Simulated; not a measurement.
# GdSi2Rh2: Hubbard U from linear response

Aim: a Hubbard U for Gd in GdSi2Rh2 from linear response.

Calculated with an electronic-structure code; functionals named at each step; plane waves, U on orthogonalised atomic orbitals unless named otherwise, collinear spin, no spin–orbit coupling.

**1. The structure**

The structure is tetragonal, space group I4/mmm (No. 139). The conventional cell has a = 4.054 Å, b = 4.054 Å, c = 10.013 Å, α = 90.00°, β = 90.00°, γ = 90.00°. Nearest to Gd lie 10 Si at 3.12 to 3.77 Å and 8 Rh at 3.22 Å. Si has 4 Rh at 2.39 Å and 1 Si at 2.47 Å and 5 Gd at 3.12 to 3.77 Å nearest. Nearest to Rh lie 4 Si at 2.39 Å and 4 Rh at 2.87 Å and 4 Gd at 3.22 Å. Farther neighbours are not listed.

The cell comes from a database of computed structures, and need not be the one that the compound takes in experiment.

**2. The reference order**

The response depends on the magnetic state, so a state is chosen first, with a typed U.

2 starts were run under PBE with U = 6.12 eV on Gd f, ortho-atomic projectors; the lowest per atom is taken, and its run is shown. Energies are taken at zero occupation width.

Input file input.yaml:

```yaml
crystal:
  lattice:
    - [-2.02712119, 2.02712119, 5.00636848]
    - [2.02712119, -2.02712119, 5.00636848]
    - [4.05424238, 4.05424238, -10.01273696]
  atoms:
    - { symbol: Gd, position: [0.0, 0.0, 0.0], spin: 7.0 }
    - { symbol: Gd, position: [0.0, 0.0, 0.5], spin: -7.0 }
    - { symbol: Si, position: [0.62313372, 0.62313372, 0.0] }
    - { symbol: Si, position: [0.62313372, 0.62313372, 0.5] }
    - { symbol: Si, position: [0.37686628, 0.37686628, 0.0] }
    - { symbol: Si, position: [0.37686628, 0.37686628, 0.5] }
    - { symbol: Rh, position: [0.75, 0.25, 0.25] }
    - { symbol: Rh, position: [0.75, 0.25, 0.75] }
    - { symbol: Rh, position: [0.25, 0.75, 0.25] }
    - { symbol: Rh, position: [0.25, 0.75, 0.75] }
magnetization:
  spin_polarized: true
kpoints:
  mp_grid: { grid: [10, 10, 5] }
hamiltonian:
  xc: pbe
  hubbard:
    sites: [{ species: Gd, l: f, u_eff: 6.12 }]
    projectors: ortho-atomic
scf:
  occupations: { method: fermi_dirac, width: 0.1 }
output:
  eigenvalues: true
  write_density: true
  write_potential: true
  elf: true
  volumetric_format: npy
```

Command:

```
$ dft run input.yaml --threads 4 --pin off --max-ram 8192MiB --backend cpu --events-out ev --progress --plain --runs-dir out
```

Numbers of over 12 decimals in the logs are rounded to 6 here.

Log:

```text
basis.fft_grid_basis auto: the FFT boxes are laid along the combinations [[1, -1, 0], [0, 1, 0], [1, 1, 1]] of the cell's own vectors, 5.734, 5.769 and 5.734 Å long. The dense box has 40×40×40 points. Along the cell's own vectors, as sized, it would have 40×40×80, 2.00 times as many. basis.fft_grid_basis: typed keeps the cell's own vectors: state it where this run's energies or levels are differenced outside the engi [...]
Engine: dft, aarch64-unknown-linux-gnu
Pseudopotentials: kind: paw
Pseudopotential: Gd, paw, valence charge 18, recommended cutoff 420 eV (normal), Gd.paw
Pseudopotential: Si, paw, valence charge 4, recommended cutoff 420 eV (normal), Si.paw
Pseudopotential: Rh, paw, valence charge 17, recommended cutoff 420 eV (normal), Rh.paw
Functional definition: PBE
  parameter kappa = 0.804
  parameter beta = 0.066725
  exchange = pbe_x(kappa = kappa, mu = beta*pi^2/3)
  correlation = pbe_c(beta = beta)
Crystal: 10 atoms, lattice volume = 164.578 Å³
Basis set: ecut = 420 eV, 3243 PW (Γ), FFT grids on a1−a2, a2, a1+a2+a3
Bands: 81, of which v1, the nominal top of the filled ones, is band 60 counted from 1 (59 counted from 0)
Symmetry: 8 space group operations
Space group: Cmmm (ITA 65), of the structure as read, at distance tolerance 5.5e-5 Å
Magnetic group: BNS 65.490 (UNI 588), of the structure as read, at distance tolerance 5.5e-5 Å
k-points: 93 of 500
Non-local potential: Gd, projectors of the file, l = 0: 3, l = 1: 2, l = 2: 2, l = 3: 3
Non-local potential: Si, projectors of the file, l = 0: 2, l = 1: 2, l = 2: 2
[...]
Per-site moments (μB) at R_I (Å): [(7.108006, 1.287271), (-7.108006, 1.287271), (-0.000352338, 0.986800), (0.000352338, 0.986800), (-0.000352338, 0.986800), (0.000352338, 0.986800), (4.519371606143344e-17, 0.986800), (-6.121976802066446e-17, 0.986800), (-9.175284738840148e-17, 0.986800), (7.940927116735853e-17, 0.986800)]
Free energy (F): -46829.984401 eV
Harris-Foulkes:  -46829.984401 eV  (|F-HF|=3.59e-9)
Internal energy: -46829.843660 eV  (E = F + TS)
E sigma→0 (E₀):  -46829.914030 eV
Entropy (-TS):   -0.140740 eV (-14.074 meV/atom)
Fermi energy:    16.145017 eV
--- Per-component energies (eV) ---
  E_band       = -586.686068
  E_kinetic    = 3288.833091
  E_local      = -12966.085669  (includes V_loc(G=0)·N_el)
  E_nonlocal   = 2083.694004
  E_hartree    = 5086.528856
  E_xc         = -1589.466052
  E_vxc        = -1826.503560  (∫ρ·V_xc dr)
  E_hubbard    = 0.210036  (on-site DFT+U / exact-exchange correction)
  E_vhub       = -42.544676  (the Hubbard potential's part of the band-sum identity)
  E_paw        = -29293.034342  (= ΣΔE_a)
  E_vpaw       = -1297.143402  (= ΣTr[D̂ρ^β])
  E_aug_tail   = 0.003637  (compensation charges beyond the density's cutoff)
  E_ewald      = -13440.527221
  E_smearing   = -0.140740  (= −TS)
  E_closure    = -0.000000  (closes the sum)
  Σ components = -46829.984401   (vs F -46829.984401, Δ=0.00e0)
--- Band table (eV; the first three rows and the last of 186) ---
  k-point 0 ↑: bands = [... 56 lower, 14.7004, 14.8504, 15.2455, 15.2802, 15.5779, 16.1357, 16.6966, 16.9239, ... 17 higher]
  k-point 1 ↑: bands = [... 56 lower, 14.6617, 14.7090, 15.0055, 15.2941, 15.5221, 16.4654, 16.7157, 16.9193, ... 17 higher]
  k-point 2 ↑: bands = [... 56 lower, 14.4240, 14.9586, 15.2723, 15.3292, 15.4305, 16.3261, 16.6392, 16.7400, ... 17 higher]
  k-point 92 ↓: bands = [... 56 lower, 14.3432, 16.0618, 16.6112, 16.6405, 16.6981, 17.2225, 17.8480, 17.8573, ... 17 higher]
Occupation matrices written to <dir>
[key lines of the parts left out:]
SCF converged after 11 iterations
Magnetization: 0.0000 μB (60.0000 up, 60.0000 down)
```

Wall time 55 s (4 threads of Arm Neoverse V1, shared host); peak memory 2.2 GiB; 3.6 min of CPU time.

In the SCF lines HF is the Harris–Foulkes energy and dr2 the Hartree energy of the density residual, in eV; the loop may stop once dr2 is under the threshold and the program's other checks hold. Hψ counts applications of the Hamiltonian.

| start | atoms | final state | energy (meV an atom) |
| --- | --- | --- | --- |
| parallel + | 5 | ferromagnetic | 1.4 |
| compensated q=(0,0,1/2) +− | 10 | antiferromagnetic | 0.0 |

Spin moment in the sphere by atom:

| atom | spin moment in the sphere (μB) |
| --- | --- |
| Gd1 | 7.11 |
| Gd2 | -7.11 |
| Si3 | 0.00 |
| Si4 | 0.00 |
| Si5 | 0.00 |
| Si6 | 0.00 |
| Rh7 | 0.00 |
| Rh8 | 0.00 |
| Rh9 | 0.00 |
| Rh10 | 0.00 |

Spin density of the compensated q=(0,0,1/2) +− start:

Spin density in the ab plane at fractional z = 0.000, with atoms of Gd and Si within 0.2 Å of it.

Values in e/Å³, 16 rows by 16 columns, each cell a mean:
```
11  7  1  0  0  0  0  0  0  0  0  0  0  0  1  5
 3  3  1  0  0  0  0  0  0  0  0  0  0  0  0  1
 0  0  0  0  0  0  0  0  0  0  0  0  0  0  0  0
 0  0  0  0  0  0  0  0  0  0  0  0  0  0  0  0
 0  0  0  0  0  0  0  0  0  0  0  0  0  0  0  0
 0  0  0  0  0  0  0  0  0  0  0  0  0  0  0  0
 0  0  0  0  0  0  0  0  0  0  0  0  0  0  0  0
 0  0  0  0  0  0  0  0  0  0  0  0  0  0  0  0
 0  0  0  0  0  0  0  0  0  0  0  0  0  0  0  0
 0  0  0  0  0  0  0  0  0  0  0  0  0  0  0  0
 0  0  0  0  0  0  0  0  0  0  0  0  0  0  0  0
 0  0  0  0  0  0  0  0  0  0  0  0  0  0  0  0
 0  0  0  0  0  0  0  0  0  0  0  0  0  0  0  0
 0  0  0  0  0  0  0  0  0  0  0  0  0  0  1  1
 4  1  0  0  0  0  0  0  0  0  0  0  0  0  3  7
12  4  0  0  0  0  0  0  0  0  0  0  0  0  3 11
```
Columns run along a (5.8 Å), rows up along b (5.8 Å). Atoms in or near the plane, at fractional coordinates: Gd at (0.00, 0.00), Si at (0.62, 0.62), Si at (0.38, 0.38).

**3. PBE**

A run without U, to see what the plain functional makes of this start.

Changes to input.yaml since step 2:

```diff
@@ -6,4 +6,4 @@
   atoms:
-    - { symbol: Gd, position: [0.0, 0.0, 0.0], spin: 7.0 }
-    - { symbol: Gd, position: [0.0, 0.0, 0.5], spin: -7.0 }
+    - { symbol: Gd, position: [0.0, 0.0, 0.0], spin: 7.8 }
+    - { symbol: Gd, position: [0.0, 0.0, 0.5], spin: -7.8 }
     - { symbol: Si, position: [0.62313372, 0.62313372, 0.0] }
@@ -19,8 +19,5 @@
 kpoints:
-  mp_grid: { grid: [10, 10, 5] }
+  mp_grid: { grid: [9, 9, 9] }
 hamiltonian:
   xc: pbe
-  hubbard:
-    sites: [{ species: Gd, l: f, u_eff: 6.12 }]
-    projectors: ortho-atomic
 scf:
@@ -29,5 +26 @@
   eigenvalues: true
-  write_density: true
-  write_potential: true
-  elf: true
-  volumetric_format: npy
```

Log:

```text
Warning: where an SCF of this run starts from atoms to list the orders of its open shells, Gd (site 0, from 0) starts with 6.64 μB on its 4f shell and 0.64 μB on its 5d shell, in the place of the 7.80 μB that the deck gives it: its open shells can hold no more by Hund's first rule. To start from spheres of the given moment, type scf.initial_density.shell_occupations: []
[...]
Crystal: 10 atoms, lattice volume = 164.578 Å³
Basis set: ecut = 420 eV, 3243 PW (Γ), FFT grids on a1+a2+a3, a2, −a1+a2
Bands: 82, of which v1, the nominal top of the filled ones, is band 60 counted from 1 (59 counted from 0)
Symmetry: 8 space group operations
[...]
k-points: 125 of 729
[...]
Starting moments: Σ|m| = 15.6 μB on 2 of 10 sites
[...]
SCF iter   1: F=—  HF=-46843.015619 eV  |F-HF|=—  |Δ(HF+E_count)|=         —  Δρ=9.29e-2 (↑9.29e-2 ↓9.29e-2)  dr2=9.78e1  dr2_m=6.47e-2  M=0.000 μB ∫|m|=14.182 μB  β_m=0.30  ethr=3.10e-3  ⟨swp⟩=5.6  Hψ=38750  notcnv=0  defer=172
[...]
SCF iter  12: F=-46830.406712 eV  HF=-46830.406712 eV  |F-HF|=7.01e-9  |Δ(HF+E_count)|=   1.01e-7  Δρ=1.46e-6 (↑1.46e-6 ↓1.46e-6)  dr2=1.13e-8  dr2_m=7.31e-10  M=0.000 μB ∫|m|=14.432 μB  ethr=2.26e-11  ⟨swp⟩=10.4  Hψ=42832  notcnv=0
SCF 1 converged in 12 iterations: F = -46830.406712 eV  dr2 = 1.13e-8
[...]
SCF converged after 12 iterations
Magnetization: 0.0000 μB (60.0000 up, 60.0000 down)
Absolute magnetization: 14.4309 μB (∫|ρ↑−ρ↓|, with the PAW one-centre terms)
[...]
Per-site moments (μB) at R_I (Å): [(6.987971, 1.287271), (-6.987971, 1.287271), (0.000429817, 0.986800), (-0.000429817, 0.986800), (0.000429817, 0.986800), (-0.000429817, 0.986800), (3.0659497049881254e-16, 0.986800), (-3.3267830455321445e-16, 0.986800), (-3.133943024897698e-16, 0.986800), (4.016894271931419e-16, 0.986800)]
Free energy (F): -46830.406712 eV
[...]
Internal energy: -46830.254374 eV  (E = F + TS)
E sigma→0 (E₀):  -46830.330543 eV
Entropy (-TS):   -0.152338 eV (-15.234 meV/atom)
Fermi energy:    16.103246 eV
[...]
--- Band table (eV; the first three rows and the last of 250) ---
  k-point 0 ↑: bands = [... 56 lower, 14.7256, 14.8069, 15.2539, 15.2821, 15.6343, 16.0885, 16.6344, 16.7979, ... 18 higher]
  k-point 1 ↑: bands = [... 56 lower, 14.7446, 14.8180, 15.0153, 15.2824, 15.6092, 16.2476, 16.6572, 16.7831, ... 18 higher]
  k-point 2 ↑: bands = [... 56 lower, 14.6004, 14.6552, 15.0398, 15.2942, 15.5508, 16.4812, 16.6566, 16.6933, ... 18 higher]
  k-point 124 ↓: bands = [... 56 lower, 14.2517, 15.8894, 16.2488, 16.5292, 16.7433, 16.8137, 16.9359, 16.9589, ... 18 higher]
```

The job ended after 72 s (4 threads; peak memory 2.1 GiB; 4.7 min of CPU time).

Numbers from this step:

| Property | Result |
| --- | --- |
| magnetization | 0 μB |
| final state | antiferromagnetic |
| largest moment | 6.988 μB |

**4. PBE, one cell**

The cheapest recipe shifts the site in the one cell.

Changes to input.yaml since step 3:

```diff
@@ -19,5 +19,8 @@
 kpoints:
-  mp_grid: { grid: [9, 9, 9] }
+  mp_grid: { grid: [7, 7, 7] }
 hamiltonian:
   xc: pbe
+  hubbard:
+    sites: [{ species: Gd, l: f, u_eff: linear-response }]
+    projectors: ortho-atomic
 scf:
```

Log:

```text
[...]
davidson cushion auto → off  (block headroom 22 ≥ Hubbard manifold empty extent 7; pin scf.eigensolver.cushion to override)
LR-U cycle 1: input U_eff = [0.000, 0.000] eV
Crystal: 10 atoms, lattice volume = 164.578 Å³
Basis set: ecut = 420 eV, 3243 PW (Γ), FFT grids on a1+a2+a3, a2, −a1+a2
Bands: 82, of which v1, the nominal top of the filled ones, is band 60 counted from 1 (59 counted from 0)
Symmetry: 8 space group operations
[...]
k-points: 64 of 343
[...]
Starting moments: Σ|m| = 15.6 μB on 2 of 10 sites
[...]
SCF iter   1: F=—  HF=-46846.935832 eV  |F-HF|=—  |Δ(HF+E_count)|=         —  Δρ=3.49e-1 (↑3.49e-1 ↓3.49e-1)  dr2=9.84e2  dr2_m=3.81e1  M=0.000 μB ∫|m|=3.647 μB  β_m=0.30  ethr=1.00e-1  ⟨swp⟩=4.3  Hψ=14226  notcnv=0
[...]
SCF iter   7: F=—  HF=-46819.526361 eV  |F-HF|=—  |Δ(HF+E_count)|=    3.04e0  Δρ=1.23e-1 (↑1.23e-1 ↓1.23e-1)  dr2=6.02e1  dr2_m=9.84e0  M=0.000 μB ∫|m|=10.386 μB  β_m=0.30  ethr=1.58e-3  ⟨swp⟩=5.2  Hψ=14818  notcnv=0  defer=24
[...]
spin-set hold released at iteration 7 (site moments contracting): the magnetisation degrees of freedom join the quasi-Newton model from the next iteration; the mixer history was flushed
SCF iter   8: F=—  HF=-46842.794935 eV  |F-HF|=—  |Δ(HF+E_count)|=    2.33e1  Δρ=3.12e-1 (↑3.12e-1 ↓3.12e-1)  dr2=4.91e2  dr2_m=5.02e1  M=0.000 μB ∫|m|=6.058 μB  β_m=0.12  ethr=1.58e-3  ⟨swp⟩=6.2  Hψ=17902  notcnv=0  defer=3  recentre
[...]
SCF iter  29: F=-46830.404882 eV  HF=-46830.404882 eV  |F-HF|=2.18e-11  |Δ(HF+E_count)|=  1.46e-11  Δρ=3.29e-8 (↑3.29e-8 ↓3.29e-8)  dr2=6.50e-12  dr2_m=4.95e-13  M=0.000 μB ∫|m|=14.433 μB  ethr=2.12e-12 (applied; sched 1.00e-12)  ⟨swp⟩=2.0  Hψ=9555  notcnv=0
SCF 1 converged in 29 iterations: F = -46830.404882 eV  dr2 = 6.50e-12
[...]
Starting moments: Σ|m| = 15.6 μB on 2 of 10 sites; this step starts from the density that it was given
[...]
the translation (0, 0, 0.5) carries every atom to within crystal.symmetry.tolerance of an atom of its element with the starting moment reversed, but both spin channels are solved: the Hamiltonian holds a term that the translation does not carry onto itself
[...]
SCF 2 converged in 10 iterations: F = -46830.315803 eV  dr2 = 5.02e-12
[...]
SCF 3 converged in 10 iterations: F = -46830.493976 eV  dr2 = 3.62e-12
LR-U cycle 1: largest |computed − input| of the U and V asked for = 4.3751 eV
LR-U result after 1 cycle(s), on one cell, whose images are shifted too, at d_alpha = 0.0125 eV:
  orbit [0]: n₀ = 7.1269, χ₀ = -0.1788 eV⁻¹, χ = -0.1003 eV⁻¹, U = 4.375 eV, projected Ū = 4.375 eV over the magnetic orbit of site 0 (written back: yes)
[...]
Signs of the perturbation — the screened responses to the two lie 0.46 % off their mean on orbit [0]
[...]
SCF 4 converged in 13 iterations: F = -46830.052502 eV  dr2 = 3.65e-8
SCF converged after 13 iterations
Magnetization: 0.0000 μB (60.0000 up, 60.0000 down)
Absolute magnetization: 14.6929 μB (∫|ρ↑−ρ↓|, with the PAW one-centre terms)
[...]
Per-site moments (μB) at R_I (Å): [(7.096401, 1.287271), (-7.096401, 1.287271), (-0.000283653, 0.986800), (0.000283653, 0.986800), (-0.000283653, 0.986800), (0.000283653, 0.986800), (4.3176988987330217e-16, 0.986800), (-5.001024729480299e-16, 0.986800), (-5.321663757707494e-16, 0.986800), (5.819089944031891e-16, 0.986800)]
Free energy (F): -46830.052502 eV
[...]
Internal energy: -46829.909075 eV  (E = F + TS)
E sigma→0 (E₀):  -46829.980788 eV
Entropy (-TS):   -0.143426 eV (-14.343 meV/atom)
Fermi energy:    16.145548 eV
[...]
--- Band table (eV; the first three rows and the last of 128) ---
  k-point 0 ↑: bands = [... 56 lower, 14.7035, 14.8458, 15.2459, 15.2801, 15.5843, 16.1309, 16.6917, 16.9201, ... 18 higher]
  k-point 1 ↑: bands = [... 56 lower, 14.7450, 14.8920, 14.9132, 15.2839, 15.5521, 16.3456, 16.7200, 16.9180, ... 18 higher]
  k-point 2 ↑: bands = [... 56 lower, 14.4914, 14.6700, 15.1461, 15.3188, 15.4850, 16.5878, 16.6087, 16.8238, ... 18 higher]
  k-point 63 ↓: bands = [... 56 lower, 14.3027, 15.7741, 16.2068, 16.6688, 16.9940, 17.3286, 17.5311, 18.0468, ... 18 higher]
Occupation matrices written to <dir>
```

The job ended after 2.9 min (4 threads; peak memory 2.1 GiB).

The response of each shell:

| site | electrons | χ₀ (1/eV) | χ (1/eV) | U (eV) |
| --- | --- | --- | --- | --- |
| Gd1 | 7.127 | -0.1788 | -0.1003 | 4.38 |
| Gd2 | 7.127 | -0.1788 | -0.1003 | 4.38 |

For Gd1 the on-site elements alone give 1/χ₀ − 1/χ = 4.38 eV, the inverses of the full matrices 4.37 eV, and the program reports 4.38 eV, after an interpolation towards a dense mesh that it makes on unshifted meshes and on single cells of several shells. The state, moments and gap printed next belong to the closing SCF at this U.

Numbers from this step:

```yaml
magnetization: 0 μB
final_state: antiferromagnetic
largest_moment: 7.096 μB
```

U on Gd is 4.38 eV. All images of the site are shifted together here, so the value is not converged.

[end of part 1 of 2]

[Logs and program files are shortened in this print: banners, set-up blocks, solver, clock and traceback lines can be left out without a mark of their own.]

[Logs are printed without paths, hosts, clocks, repeated set-up lines and the standing remarks that a program may print on its own settings, such as how far it seeks lower states.]

[Hosts, paths, dates, database ids (printed as entryN), source tags and the programs' standing remarks are cut or masked in the printed files.]

[Where a cell is said to come from a database of computed structures, the database is the Materials Project.]
